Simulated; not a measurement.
**Do the potentials matter for GW? Sr2TiSnO6 (Fm-3m) at Γ**

Aim: G0W0 levels of Sr2TiSnO6 (Fm-3m) at Γ with PAW set soft_1, hard PAW, norm-conserving and all-electron data.

Method: G0W0 on PBE, plane waves, several kinds of atomic data.

This is a report of a sequence of runs, with most program output left out.

## 1. The structure

Symmetry: Fm-3m, No. 225, cubic system. The conventional cell has a = 8.059 Å, b = 8.059 Å, c = 8.059 Å, α = 90.00°, β = 90.00°, γ = 90.00°. Nearest to Sr lie 12 O at 2.85 Å. Nearest to Ti lie 6 O at 1.97 Å. Sn has 6 O at 2.06 Å nearest. Nearest to O lie 1 Ti at 1.97 Å and 1 Sn at 2.06 Å and 4 Sr at 2.85 Å. Farther neighbours and most contacts between anions are not listed.

The cell and positions are those that the Materials Project relaxed with its own functionals (PBE, PBE+U or r2SCAN), kept fixed.

## 2. PAW set soft_1 data

Now the one-shot GW correction: screening in the RPA, then the self-energy of the levels asked for. This step takes PAW set soft_1 files.

This step: G0W0 on PBE, plane waves, PAW; PAW set soft_1.

Contents of input.yaml:

```yaml
crystal:
  lattice:
    - [0.0, 4.02926758, 4.02926758]
    - [4.02926758, 0.0, 4.02926758]
    - [4.02926758, 4.02926758, 0.0]
  atoms:
    - { symbol: Sr, position: [0.25, 0.25, 0.25] }
    - { symbol: Sr, position: [0.75, 0.75, 0.75] }
    - { symbol: Ti, position: [0.5, 0.5, 0.5] }
    - { symbol: Sn, position: [0.0, 0.0, 0.0] }
    - { symbol: O, position: [0.74410874, 0.25589126, 0.25589126] }
    - { symbol: O, position: [0.25589126, 0.74410874, 0.74410874] }
    - { symbol: O, position: [0.25589126, 0.74410874, 0.25589126] }
    - { symbol: O, position: [0.74410874, 0.25589126, 0.74410874] }
    - { symbol: O, position: [0.25589126, 0.25589126, 0.74410874] }
    - { symbol: O, position: [0.74410874, 0.74410874, 0.25589126] }
kpoints:
  mp_grid: { grid: [2, 2, 2] }
hamiltonian:
  xc: pbe
  pseudopotentials: { kind: paw, paw: { folder: soft_1 } }
scf:
  occupations: { method: fixed }
gw:
  n_empty_bands: 545
  ecut_chi: 150.0
  qp_bands: [v6, c3]
  qp_kpoints: [[0, 0, 0]]
  screening: { model: contour_deformation }
```

The run is started by

```
$ dft run input.yaml --threads 2 --pin off --max-ram 92160MiB --backend cuda --events-out ev --progress --plain --runs-dir out --devices 1 --max-vram 13GiB
```

Run time: 12 s. Hardware: 1 × NVIDIA H100 80GB HBM3 (shared by 6 runs) with 2 threads of AMD EPYC 7R13 (Zen 3), shared host; peak memory 1.3 GiB.

This step gave:

```
bands summed                                 : 586
RPA ε∞ on this mesh (eigenvalues)            : 5.630, 5.630, 5.630
plane waves in the screening matrix          : 537
q-points in the mesh                         : 8
least direct G0W0 gap on the computed points : 4.836 eV
```

## 3. Hard PAW data

This step: G0W0 on PBE, plane waves, PAW.

Changes to input.yaml since step 2:

```diff
@@ -20,3 +20,3 @@
   xc: pbe
-  pseudopotentials: { kind: paw, paw: { folder: soft_1 } }
+  pseudopotentials: { kind: paw, source: dft }
 scf:
```

Elapsed: 19 s, on 1 × NVIDIA H100 80GB HBM3 (shared by 6 runs) with 2 threads; peak memory 1.7 GiB.

This step gave:

* bands summed: 590
* RPA ε∞ on this mesh (eigenvalues): 5.630, 5.630, 5.630
* plane waves in the screening matrix: 537
* q-points in the mesh: 8
* least direct G0W0 gap on the computed points: 4.839 eV

## 4. Norm-conserving data

This step: G0W0 on PBE, plane waves, norm-conserving pseudopotentials.

Changes to input.yaml since step 3:

```diff
@@ -20,3 +20,3 @@
   xc: pbe
-  pseudopotentials: { kind: paw, source: dft }
+  pseudopotentials: { kind: nc }
 scf:
```

Run time: 18 s. Hardware: 1 × NVIDIA H100 80GB HBM3 (shared by 6 runs) with 2 threads; peak memory 1.8 GiB; 15 s of CPU time.

Numbers from this step:

- bands summed: 586
- RPA ε∞ on this mesh (eigenvalues): 5.616, 5.616, 5.616
- plane waves in the screening matrix: 537
- least direct G0W0 gap on the computed points: 4.857 eV

## 5. All-electron data

This step: G0W0 on PBE, plane waves, all-electron datasets made for the crystal.

Changes to input.yaml since step 4:

```diff
@@ -20,3 +20,3 @@
   xc: pbe
-  pseudopotentials: { kind: nc }
+  pseudopotentials: { kind: all_electron }
 scf:
```

It took 44 s on 1 × NVIDIA H100 80GB HBM3 (shared by 6 runs) with 2 threads; peak memory 4.6 GiB; 52 s of CPU time.

Numbers from this step:

* bands summed: 643
* RPA ε∞ on this mesh (eigenvalues): 5.631, 5.631, 5.631
* plane waves in the screening matrix: 537
* least direct G0W0 gap on the computed points: 4.835 eV

## 6. The levels at Γ

PBE levels at Γ, in eV from the top filled level at Γ, which need not be the valence top:

| band | PAW set soft_1 | hard PAW | norm-conserving | all-electron |
| --- | --- | --- | --- | --- |
| v6 | -0.656 | -0.661 | -0.665 | -0.661 |
| v5 | -0.656 | -0.661 | -0.665 | -0.661 |
| v4 | -0.656 | -0.661 | -0.665 | -0.661 |
| v3 | 0.000 | 0.000 | 0.000 | 0.000 |
| v2 | 0.000 | 0.000 | 0.000 | 0.000 |
| v1 | 0.000 | 0.000 | 0.000 | 0.000 |
| c1 | 3.005 | 2.998 | 3.005 | 2.998 |
| c2 | 3.005 | 2.998 | 3.005 | 2.998 |
| c3 | 3.005 | 2.998 | 3.005 | 2.998 |

G0W0 levels at Γ, in eV from the top filled level at Γ, which need not be the valence top:

| band | PAW set soft_1 | hard PAW | norm-conserving | all-electron |
| --- | --- | --- | --- | --- |
| v6 | -0.673 | -0.675 | -0.679 | -0.674 |
| v5 | -0.673 | -0.675 | -0.679 | -0.674 |
| v4 | -0.673 | -0.675 | -0.679 | -0.674 |
| v3 | 0.000 | 0.000 | 0.000 | 0.000 |
| v2 | 0.000 | 0.000 | 0.000 | 0.000 |
| v1 | 0.000 | 0.000 | 0.000 | 0.000 |
| c1 | 4.836 | 4.839 | 4.857 | 4.835 |
| c2 | 4.836 | 4.839 | 4.857 | 4.835 |
| c3 | 4.836 | 4.839 | 4.857 | 4.835 |

Times are wall times on 1 × NVIDIA H100 80GB HBM3 (shared by 6 runs) with 2 threads of AMD EPYC 7R13 (Zen 3), shared host, good to a factor of about two.

| data | cutoff (eV) | plane waves | electrons | time | host memory (GiB) |
| --- | --- | --- | --- | --- | --- |
| PAW set soft_1 | 420 | 2637 | 82.0 | 12 s | 1.3 |
| hard PAW | 930 | 8393 | 90.0 | 19 s | 1.7 |
| norm-conserving | 1240 | 12939 | 82.0 | 18 s | 1.8 |
| all-electron | 2805 | 44375 | 196.0 | 44 s | 4.6 |

## 7. Outcome

| Quantity | Value |
| --- | --- |
| PAW set soft_1 | direct gap at Γ 4.84 eV (start 3.01 eV) |
| hard PAW | direct gap at Γ 4.84 eV (start 3.00 eV) |
| norm-conserving | direct gap at Γ 4.86 eV (start 3.01 eV) |
| all-electron | direct gap at Γ 4.84 eV (start 3.00 eV) |
| settings | 2×2×2 mesh, 545 empty bands, screening to 150 eV |

**Reading.** Against the all-electron run, the direct G0W0 gap at Γ differs by +0.001 eV (PAW set soft_1), +0.004 eV (hard PAW) and +0.02 eV (norm-conserving), and the starting gap by +0.01, +0.0003 and +0.01 eV. The largest difference in any level is +0.02 eV, for c1 on norm-conserving data. All runs share mesh, empty bands and screening cutoff, which are modest; harder data converge more slowly in bands, so part of the differences is basis error. The many-body steps are scalar-relativistic: spin-orbit coupling is not in them.

[Paths, hosts, dates, memory and timing lines, banners, echoed tables and standing remarks are left out of the program output.]

[Logs are printed without paths, hosts, clocks, repeated set-up lines and the standing remarks that a program may print on its own settings, such as how far it seeks lower states.]

[Runs of the session that timed out or met a known fault of the program may be left out.]

[Cells called generated may have been cut or substituted from an entry of the Crystallography Open Database or the Materials Project.]

[Hosts, paths, dates, database ids (printed as entryN), source tags and the programs' standing remarks are cut or masked in the printed files.]
